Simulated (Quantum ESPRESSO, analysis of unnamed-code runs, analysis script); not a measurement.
Records of electronic-structure calculations.

## Be_Al in Al2O3 (R-3c): levels and formation energies (Quantum ESPRESSO)

The cell holds 80 atoms: 31 Al, 1 Be and 48 O. Its edges and angles: a = 10.292 Å, b = 10.292 Å, c = 10.292 Å, α = 55.4°, β = 55.4°, γ = 55.4°. It derives from Al2O3 (space group R-3c). Nearest the centre at fractional (0.426, 0.426, 0.426): Be2 at 0.65 Å, O20 at 1.81 Å, O49 at 1.81 Å, O26 at 1.82 Å, O18 at 2.10 Å, O25 at 2.11 Å, O47 at 2.11 Å, Al1 at 2.58 Å.

```yaml
method: Quantum ESPRESSO plane-wave DFT, PBEsol, GBRV 1.5 PBEsol potentials; relaxation of all atoms of a defect supercell (and 2 further levels or steps)
program: Quantum ESPRESSO 7.5 and analysis script
settings_of_one_run: k points one point (1/4, 1/4, 1/4), cutoff 544.228 eV, 197 bands, valence Be: 4.0, O: 6.0, Al: 3.0 e, potential kinds Be: us, O: us, Al: us, pp set GBRV 1.5 PBEsol, ecut scale 0.9, cell from relaxed with Quantum ESPRESSO at this level in an earlier run
cost: 2 runs, 16 min in all on 4 MPI ranks of Arm Neoverse V1, shared host (the runs of this entry)
notes: The program’s warnings: the system is metallic, specify occupations. Limits: one k-point off the zone centre stands for the whole zone; PBEsol makes the gap too small and tends to spread out bound carriers.
gap_of_the_host: 5.99 eV
level_0_minus_1: 0.49 eV above the valence top
formation_energy_at_charge_0_fermi_level_at_the_valence_top_the_exchanged_atoms_from_their_elements: 4.10 eV
formation_energy_at_charge_minus_1_fermi_level_at_the_valence_top_the_exchanged_atoms_from_their_elements: 4.59 eV
```

With Quantum ESPRESSO, Be_Al has (0/−1) at 0.49 eV above the valence top, in a gap of 5.99 eV (charges −1 to 0 were run). The largest correction, 0.321 eV at charge −1, is 0.227 eV from the point charge and 0.094 eV from the shift.

[Logs are printed without paths, hosts, clocks, repeated set-up lines and the standing remarks that a program may print on its own settings, such as how far it seeks lower states.]

[Hosts, paths, dates, database ids (printed as entryN), source tags and the programs' standing remarks are cut or masked in the printed files.]
